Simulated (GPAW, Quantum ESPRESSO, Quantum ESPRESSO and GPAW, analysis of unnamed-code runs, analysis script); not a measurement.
# Do two programs agree on Al_i in AlN (P6_3mc)? (Quantum ESPRESSO and GPAW)

Aim: the levels of Al_i in AlN (P6_3mc) from two independent programs, on the same model: a cell of 72 host atoms with 1 Al put in. One script applies the same correction to both.

Calculated with Quantum ESPRESSO and GPAW; two programs on one cell.

## Step 1: The structure

The cell holds 73 atoms: 37 Al and 36 N. Cell: a = 9.345 Å, b = 9.345 Å, c = 9.978 Å, α = 90.0°, β = 90.0°, γ = 120.0°. It derives from AlN (space group P6_3mc). Nearest the centre at fractional (0.768, 0.717, 0.095): Al73 at 0.00 Å, N71 at 1.83 Å, Al65 at 1.83 Å, N60 at 1.83 Å, Al62 at 1.83 Å, N68 at 1.83 Å, Al70 at 1.83 Å, N39 at 2.79 Å.

Coordinates:

```
CELL_PARAMETERS angstrom
9.34497 0.00000 0.00000
-4.67248 8.09298 0.00000
0.00000 0.00000 9.97783
ATOMIC_POSITIONS crystal
Al 0.22222 0.11111 0.24956
Al 0.11111 0.22222 0.49956
N 0.22222 0.11111 0.44044
N 0.11111 0.22222 0.19044
Al 0.22222 0.11111 0.74956
Al 0.11111 0.22222 0.99956
N 0.22222 0.11111 0.94044
N 0.11111 0.22222 0.69044
Al 0.22222 0.44444 0.24956
Al 0.11111 0.55556 0.49956
N 0.22222 0.44444 0.44044
N 0.11111 0.55556 0.19044
Al 0.22222 0.44444 0.74956
Al 0.11111 0.55556 0.99956
N 0.22222 0.44444 0.94044
N 0.11111 0.55556 0.69044
Al 0.22222 0.77778 0.24956
Al 0.11111 0.88889 0.49956
N 0.22222 0.77778 0.44044
N 0.11111 0.88889 0.19044
Al 0.22222 0.77778 0.74956
Al 0.11111 0.88889 0.99956
N 0.22222 0.77778 0.94044
N 0.11111 0.88889 0.69044
Al 0.55556 0.11111 0.24956
Al 0.44444 0.22222 0.49956
N 0.55556 0.11111 0.44044
N 0.44444 0.22222 0.19044
Al 0.55556 0.11111 0.74956
Al 0.44444 0.22222 0.99956
N 0.55556 0.11111 0.94044
N 0.44444 0.22222 0.69044
Al 0.55556 0.44444 0.24956
Al 0.44444 0.55556 0.49956
N 0.55556 0.44444 0.44044
N 0.44444 0.55556 0.19044
Al 0.55556 0.44444 0.74956
Al 0.44444 0.55556 0.99956
N 0.55556 0.44444 0.94044
N 0.44444 0.55556 0.69044
Al 0.55556 0.77778 0.24956
Al 0.44444 0.88889 0.49956
N 0.55556 0.77778 0.44044
N 0.44444 0.88889 0.19044
Al 0.55556 0.77778 0.74956
Al 0.44444 0.88889 0.99956
N 0.55556 0.77778 0.94044
N 0.44444 0.88889 0.69044
Al 0.88889 0.11111 0.24956
Al 0.77778 0.22222 0.49956
N 0.88889 0.11111 0.44044
N 0.77778 0.22222 0.19044
Al 0.88889 0.11111 0.74956
Al 0.77778 0.22222 0.99956
N 0.88889 0.11111 0.94044
N 0.77778 0.22222 0.69044
Al 0.88889 0.44444 0.24956
Al 0.77778 0.55556 0.49956
N 0.88889 0.44444 0.44044
N 0.77778 0.55556 0.19044
Al 0.88889 0.44444 0.74956
Al 0.77778 0.55556 0.99956
N 0.88889 0.44444 0.94044
N 0.77778 0.55556 0.69044
Al 0.88889 0.77778 0.24956
Al 0.77778 0.88889 0.49956
N 0.88889 0.77778 0.44044
N 0.77778 0.88889 0.19044
Al 0.88889 0.77778 0.74956
Al 0.77778 0.88889 0.99956
N 0.88889 0.77778 0.94044
N 0.77778 0.88889 0.69044
Al 0.76830 0.71749 0.09500
```

Screening for the image-charge correction: ε∞ = (4.51, 4.51, 4.73) along x, y and z, ε0 = (8.19, 8.19, 9.69) along x, y and z, from a response run on this crystal (DFPT, PBEsol, ph.x of Quantum ESPRESSO) at that run's own cell.

The cell's shortest repeat is 9.3 Å.

## Step 2: Quantum ESPRESSO: the charge states

Each charge needs its own total energy at its own relaxed structure. The first state starts from small random displacements of the atoms near the defect, and the others from the structure of a charge already relaxed. A uniform background keeps charged cells neutral.

Method: Quantum ESPRESSO plane-wave DFT, PBEsol, GBRV 1.5 PBEsol potentials. One state in full; the table below says how the others differ.

Contents of pw.in:

```
&CONTROL
  calculation = 'relax'
  prefix = 'pwscf'
  outdir = './tmp'
  pseudo_dir = './pseudo'
  tprnfor = .true.
  disk_io = 'low'
  nstep = 70
  forc_conv_thr = 0.00078
  etot_conv_thr = 0.0001
/
&SYSTEM
  ibrav = 0
  nat = 73
  ntyp = 2
  ecutwfc = 40
  ecutrho = 324
  nbnd = 148
  occupations = 'fixed'
  tot_charge = 3
  nosym = .true.
/
&ELECTRONS
  conv_thr = 7d-08
  electron_maxstep = 100
  mixing_beta = 0.5
/
&IONS
  ion_dynamics = 'bfgs'
/
ATOMIC_SPECIES
Al    26.9815 al_pbesol_v1.uspp.F.UPF
N     14.0070 n_pbesol_v1.2.uspp.F.UPF
CELL_PARAMETERS angstrom
   9.3449669907   -0.0000000009    0.0000000000
  -4.6724836458    8.0929788935    0.0000000000
   0.0000000000    0.0000000000    9.9778323650
ATOMIC_POSITIONS crystal
Al     0.2222222234    0.1111111100    0.2495607639
Al     0.1111111100    0.2222222234    0.4995607639
[... 30 atom lines left out ...]
Al     0.5542581842    0.4389210562    0.2477831304
[... 4 atom lines left out ...]
Al     0.4424392800    0.5505667921    1.0024810701
N      0.5510187490    0.4410874111    0.9371941106
[... 1 atom line left out ...]
Al     0.5552780928    0.7796954161    0.2541815116
[... 5 atom lines left out ...]
N      0.5511919344    0.7725500536    0.9383305761
[... 12 atom lines left out ...]
N      0.7800428506    0.5587894115    0.1862128000
[... 1 atom line left out ...]
Al     0.7835840400    0.5590738725    1.0011733555
[... 2 atom lines left out ...]
Al     0.8905374639    0.7752815396    0.2532555814
[... 2 atom lines left out ...]
N      0.7740174874    0.8912480285    0.1902272822
[... 1 atom line left out ...]
Al     0.7726101051    0.8886045696    0.9978565163
N      0.8858993316    0.7738735589    0.9441994425
[... 1 atom line left out ...]
Al     0.7699265718    0.7131390574    0.0947783502
K_POINTS crystal
1
0.25 0.25 0.25 1.0
```

Contents of pp_potential.in:

```
&INPUTPP
  prefix = 'pwscf'
  outdir = './tmp'
  filplot = 'potential.dat'
  plot_num = 11
/
&PLOT
  nfile = 1
  filepp(1) = 'potential.dat'
  iflag = 3
  output_format = 6
  fileout = 'potential.cube'
/
```

The run is started by

```sh
> OMP_NUM_THREADS=1 mpirun -n 4 pw.x -in pw.in > pw.out
> OMP_NUM_THREADS=1 mpirun -n 4 pp.x -in pp_potential.in > pp_potential.out
```

The program printed:

```text
[shortened: banners, details of potentials and solvers, and blank lines are left out]
     bravais-lattice index     =            0
     lattice parameter (alat)  =      17.6594  a.u.
     unit-cell volume          =    5092.3587 (a.u.)^3
     number of atoms/cell      =           73
     number of atomic types    =            2
     number of electrons       =       288.00
     number of Kohn-Sham states=          148
     kinetic-energy cutoff     =      40.0000  Ry
     charge density cutoff     =     324.0000  Ry
     scf convergence threshold =      7.0E-08
     mixing beta               =       0.5000
     number of iterations used =            8  plain     mixing
     energy convergence thresh.=      1.0E-04
     force convergence thresh. =      7.8E-04
     Exchange-correlation= SLA  PW   PSX  PSC
                           (   1   4  10   8   0   0   0)
     nstep                     =           70
     crystal axes: (cart. coord. in units of alat)
               a(1) = (   1.000000  -0.000000   0.000000 )
[...]
total energy              =    -979.45517011 Ry
     estimated scf accuracy    <          6.9E-09 Ry
     iteration #  6     ecut=    40.00 Ry     beta= 0.50
[...]
k = 0.2500 0.4330 0.2341 ( 21770 PWs)   bands (ev):
    -8.2991  -7.6058  -7.4040  -7.3514  -7.0422  -6.9200  -6.7944  -6.7490
[...]
highest occupied, lowest unoccupied level (ev):     6.9841   11.8404
!    total energy              =    -979.45517011 Ry
     estimated scf accuracy    <          6.1E-10 Ry
[...]
convergence has been achieved in   6 iterations
     Forces acting on atoms (cartesian axes, Ry/au):
     atom    1 type  1   force =    -0.00026335    0.00026294    0.00018262
[...]
Total force =     0.003573     Total SCF correction =     0.000049
[...]
bfgs converged in  21 scf cycles and  20 bfgs steps
[...]
End of BFGS Geometry Optimization
     Final energy             =    -979.4551701060 Ry
[...]
ATOMIC_POSITIONS (crystal)
Al               0.2242159706        0.1111491831        0.2518390040
[...]
JOB DONE.
```

It took 15 min on 4 MPI ranks of Arm Neoverse V1, shared host; peak memory 1.8 GiB.

The runs, on 4 MPI ranks of Arm Neoverse V1, shared host:

```csv
charge,moment held (μB),k-points,occupations,outcome,force calls,largest force component (eV/Å),time
+3,no spin,"one point at (¼, ¼, ¼)",fixed,converged,21,0.016,15 min
+2,1,"one point at (¼, ¼, ¼)",fixed,converged,15,0.015,24 min
```

## Step 3: GPAW: the charge states

Each charge needs its own total energy at its own relaxed structure. GPAW starts from the structures that Quantum ESPRESSO relaxed in the same cell. A uniform background keeps charged cells neutral.

Method: GPAW plane-wave PAW DFT, PBEsol. One state in full; the table below says how the others differ.

Contents of run.py:

```python
import numpy as np
from ase.io import read, write
from ase.parallel import parprint, world
from gpaw import GPAW, PW
from gpaw import setup_paths
from ase.optimize import BFGS

setup_paths.insert(0, '.')
atoms = read('POSCAR')
calc = GPAW(mode=PW(550),
            xc='PBEsol',
            kpts=[[0.25, 0.25, 0.25]],
            charge=3,
            occupations={'name': 'fermi-dirac', 'width': 0.001},
            nbands=152,
            convergence={'density': 1e-05, 'forces': 0.001},
            maxiter=150,
            symmetry='off',
            txt='gpaw.txt')
atoms.calc = calc
opt = BFGS(atoms, trajectory='relax.traj', logfile='-')
done = opt.run(fmax=0.02, steps=80)
parprint('Converged:', done)
energy = atoms.get_potential_energy()
forces = atoms.get_forces()
parprint(f'Energy: {energy:.6f} eV, largest force {np.linalg.norm(forces, axis=1).max():.4f} eV/A')
calc.write('gs.gpw')
write('final.xyz', atoms)
for s in range(calc.get_number_of_spins()):
    parprint('Levels (eV), spin', s, calc.get_eigenvalues(kpt=0, spin=s)[-16:].round(3))
field = calc.get_electrostatic_potential()
if world.rank == 0:
    np.save('potential.npy', field)
field = calc.get_pseudo_density()
if world.rank == 0:
    np.save('density.npy', field)
```

Contents of POSCAR:

```
Al N  Al N  Al N  Al N  Al N  Al N  Al N  Al N  Al N  Al N  Al N  Al N  Al N  Al N  Al N  Al N  Al N  Al N  Al
 1.0000000000000000
     9.3449669903622752   -0.0000000007526565    0.0000000000000000
    -4.6724836453524281    8.0929788937138198    0.0000000000000000
    -0.0000000000000000   -0.0000000000000000    9.9778323648025804
 Al  N   Al  N   Al  N   Al  N   Al  N   Al  N   Al  N   Al  N   Al  N   Al  N   Al  N   Al  N   Al  N   Al  N   Al  N   Al  N   Al  N   Al  N   Al 
   2   2   2   2   2   2   2   2   2   2   2   2   2   2   2   2   2   2   2   2   2   2   2   2   2   2   2   2   2   2   2   2   2   2   2   2   1
Direct
  0.2242159705795223  0.1111491831397680  0.2518390040184385
  0.1131305699047617  0.2222731323376215  0.4962866970570499
[... 19 atom lines left out ...]
  0.1130909708604214  0.8897465032655580  1.0016026715307733
[... 13 atom lines left out ...]
  0.4577421126987299  0.5618794948987796  0.1837308861573588
[... 2 atom lines left out ...]
  0.5611381492899861  0.4546272610986183  0.9468520620154446
[... 1 atom line left out ...]
  0.5498686565463516  0.7857648742874712  0.2624323973970106
[... 5 atom lines left out ...]
  0.5608862034320997  0.7738832501950048  0.9465892816412543
[... 12 atom lines left out ...]
  0.7737947833155544  0.5615875773483907  0.1836667006780077
[... 1 atom line left out ...]
  0.7908791194027623  0.5435629686426527  0.9765193242389746
[... 2 atom lines left out ...]
  0.9053804256331218  0.7858903845170813  0.2626374471479719
[... 2 atom lines left out ...]
  0.7736917608519422  0.8777231942811091  0.1836918794678878
[... 1 atom line left out ...]
  0.7908773948231080  0.9138704363178516  0.9772514630048326
  0.8797989690409740  0.7733877194469316  0.9468612244697880
[... 1 atom line left out ...]
  0.6685896660270140  0.6669090649781964  0.0984754558925252
```

The run is started by

```sh
> gpaw-setup -f PBEsol Al N
> OMP_NUM_THREADS=1 mpirun -n 4 gpaw python run.py > stdout
```

The program printed:

```text
[shortened: banners, details of potentials and solvers, and blank lines are left out]
Input parameters:
  mode=PW(ecut=550.0),
  charge=3,
  convergence={'density': 1e-05, 'forces': 0.001},
  kpts=KPoints(kpts=array([[0.25, 0.25, 0.25]])),
  maxiter=150,
  nbands=152,
  occupations=Occupations(name='fermi-dirac', width=0.001),
  symmetry=Symmetry(point_group=False, time_reversal=False),
  xc=XC(name='PBEsol')
Atoms  # Å, Bohr magnetons
|    | symbol |         x |        y |        z |    initial magnetic moments |
|  0 |     Al |  1.575948 | 0.899528 | 2.512807 | ( 0.0000,  0.0000,  0.0000) |
[...]
Unit cell  # Å
| periodic |         x |         y |        z |  lengths |     angles |
|      yes |  9.344967 | -0.000000 | 0.000000 | 9.344967 |  90.000000 |
|      yes | -4.672484 |  8.092979 | 0.000000 | 9.344967 |  90.000000 |
|      yes | -0.000000 | -0.000000 | 9.977832 | 9.977832 | 120.000001 |
Number of symmetries: 1
[...]
Fermi level: 6.829
[...]
| band index |      eig [eV] | occ [0-2] |
|          0 |        -9.270 |     2.000 |
[...]
Gap: 4.858 eV
[...]
Forces  # eV/Ang
|        x |        y |        z |
| -0.01243 |  0.01031 |  0.00161 |  # Al   0
[...]
SCF iterations
|iter     | |      energy | eigst |  dens |force |
[...]
Converged in 7 steps
[...]
Energy contributions relative to reference atoms: (reference = -296969.649124)
Energy contributions:
  Kinetic:         499.890658
  Coulomb:        -457.510802
  Zero:             -1.839250
  External:          0.000000
  Xc:             -617.092979
  Entropy:          -0.000000
[...]
Free energy:    -576.552372
  Extrapolated:   -576.552372
[...]
Fermi level: 6.829
[...]
| band index |      eig [eV] | occ [0-2] |
|          0 |        -9.264 |     2.000 |
[...]
Gap: 4.859 eV
[...]
Forces  # eV/Ang
|        x |        y |        z |
|  0.00140 | -0.00544 | -0.00432 |  # Al   0
[key lines of the parts left out:]
dipole moment: (10.242424, 16.025698, 83.792753)  # |e|*Ang
```

The runs, on 4 MPI ranks of Arm Neoverse V1, shared host:

```csv
charge,moment held (μB),k-points,occupations,outcome,force calls,largest force component (eV/Å)
+3,no spin,"one point at (¼, ¼, ¼)",0.001 eV wide,converged,6,0.016
+2,1,"one point at (¼, ¼, ¼)",0.001 eV wide,converged,5,0.017
```

## Step 4: Corrections

A charged cell interacts with its periodic copies and the background. The energy of a point charge, screened by the host's static dielectric constant, removes the leading part. The potential at far atoms (Gaussian weight of 0.7 Å), less the host's and less the model's, gives a shift, which enters times the charge. Each program has its own host run, band edges and elemental references.

Quantum ESPRESSO, by state, in eV:

```csv
charge,moment (μB),"energy over the host, electrons at the valence top",point-charge term,shift at far sites,its spread,correction
+3,0,-93.284,2.348,0.057,0.142,2.520
+2,1,-89.145,1.044,0.064,0.077,1.172
```

GPAW, by state, in eV:

```csv
charge,moment (μB),"energy over the host, electrons at the valence top",point-charge term,shift at far sites,its spread,correction
+3,0,-6.640,2.348,0.035,0.147,2.455
+2,1,-2.454,1.044,0.044,0.079,1.132
```

## Step 5: Side by side

Gap and levels in eV, each from its own valence top; in brackets without the correction:

```csv
program,gap,(+3/+2)
Quantum ESPRESSO,4.075,2.791 (4.139)
GPAW,4.046,2.863 (4.186)
```

Formation energies in eV, Fermi level at the valence top, the exchanged atoms taken from or given to their elements:

```csv
charge,Quantum ESPRESSO,GPAW,difference
+3,-0.085,-0.091,-0.006
+2,2.707,2.772,0.065
```

## Step 6: What came out

| Property | Result |
| --- | --- |
| difference in the gap | 0.029 eV |
| largest difference in a level | 0.072 eV |
| largest difference in a formation energy | 0.065 eV |

The corrected levels differ by at most 0.072 eV, the gaps by 0.029 eV and the formation energies by 0.065 eV. Quantum ESPRESSO gives (+3/+2) at 2.79 eV from the valence top, in doubt (see the remarks), in a gap of 4.08 eV (charges +2 to +3 were run). GPAW gives (+3/+2) at 2.86 eV from the valence top, in doubt (see the remarks), in a gap of 4.05 eV (charges +2 to +3 were run). From the first structures the second relaxations gained at most 0.002 eV. The remarks that follow take the numbers of Quantum ESPRESSO. (+3/+2) stands at 2.79 eV corrected and at 4.14 eV uncorrected; the second value is within 0.25 eV of a band edge or past it. The correction assumes a bound carrier. At this k-point the host supercell misses the unit cell's energy on a dense mesh by 0.016 eV an atom, so the levels may move on a mesh. Runs at charge 0 and +1 gave no result, so steps to that charge are missing. The added atom ends up to 0.9 Å from its starting site, where the model charge stands; other sites weren't tried, so a charge may sit in a place that isn't its lowest. The potential shift scatters over the far sites; times the charge that is up to 0.43 eV, a measure of how far the corrections hold. Under Al-rich conditions the lowest formation energy of the charges run is negative for Fermi levels from 0.00 to 0.03 eV. Where the chemical potentials rest on the N2 molecule, as in the limit rich in that element, it is taken at 0 K, with no correction of the binding and no zero-point energy. Core time for the states listed: 2.6 h with Quantum ESPRESSO, the first from displaced ideal sites and the others chained to it, on shared hosts. Agreement tests the programs, not the model: both share the functional, the cell, the sampling and the correction. Keep in mind: one k-point off the zone centre stands for the whole zone; PBEsol makes the gap too small and tends to spread out bound carriers.

[Logs are printed without paths, hosts, clocks, repeated set-up lines and the standing remarks that a program may print on its own settings, such as how far it seeks lower states.]

[Hosts, paths, dates, database ids (printed as entryN), source tags and the programs' standing remarks are cut or masked in the printed files.]

[Where a table of states has a column of steps, it counts the stored structures, which are thinned; the runs took as many ionic steps or more.]

[For some hosts the program warned that the k-mesh of the response run may be too coarse for force constants and the static dielectric constant; such warnings are not shown here.]

[This study's Quantum ESPRESSO runs used version 7.5.]
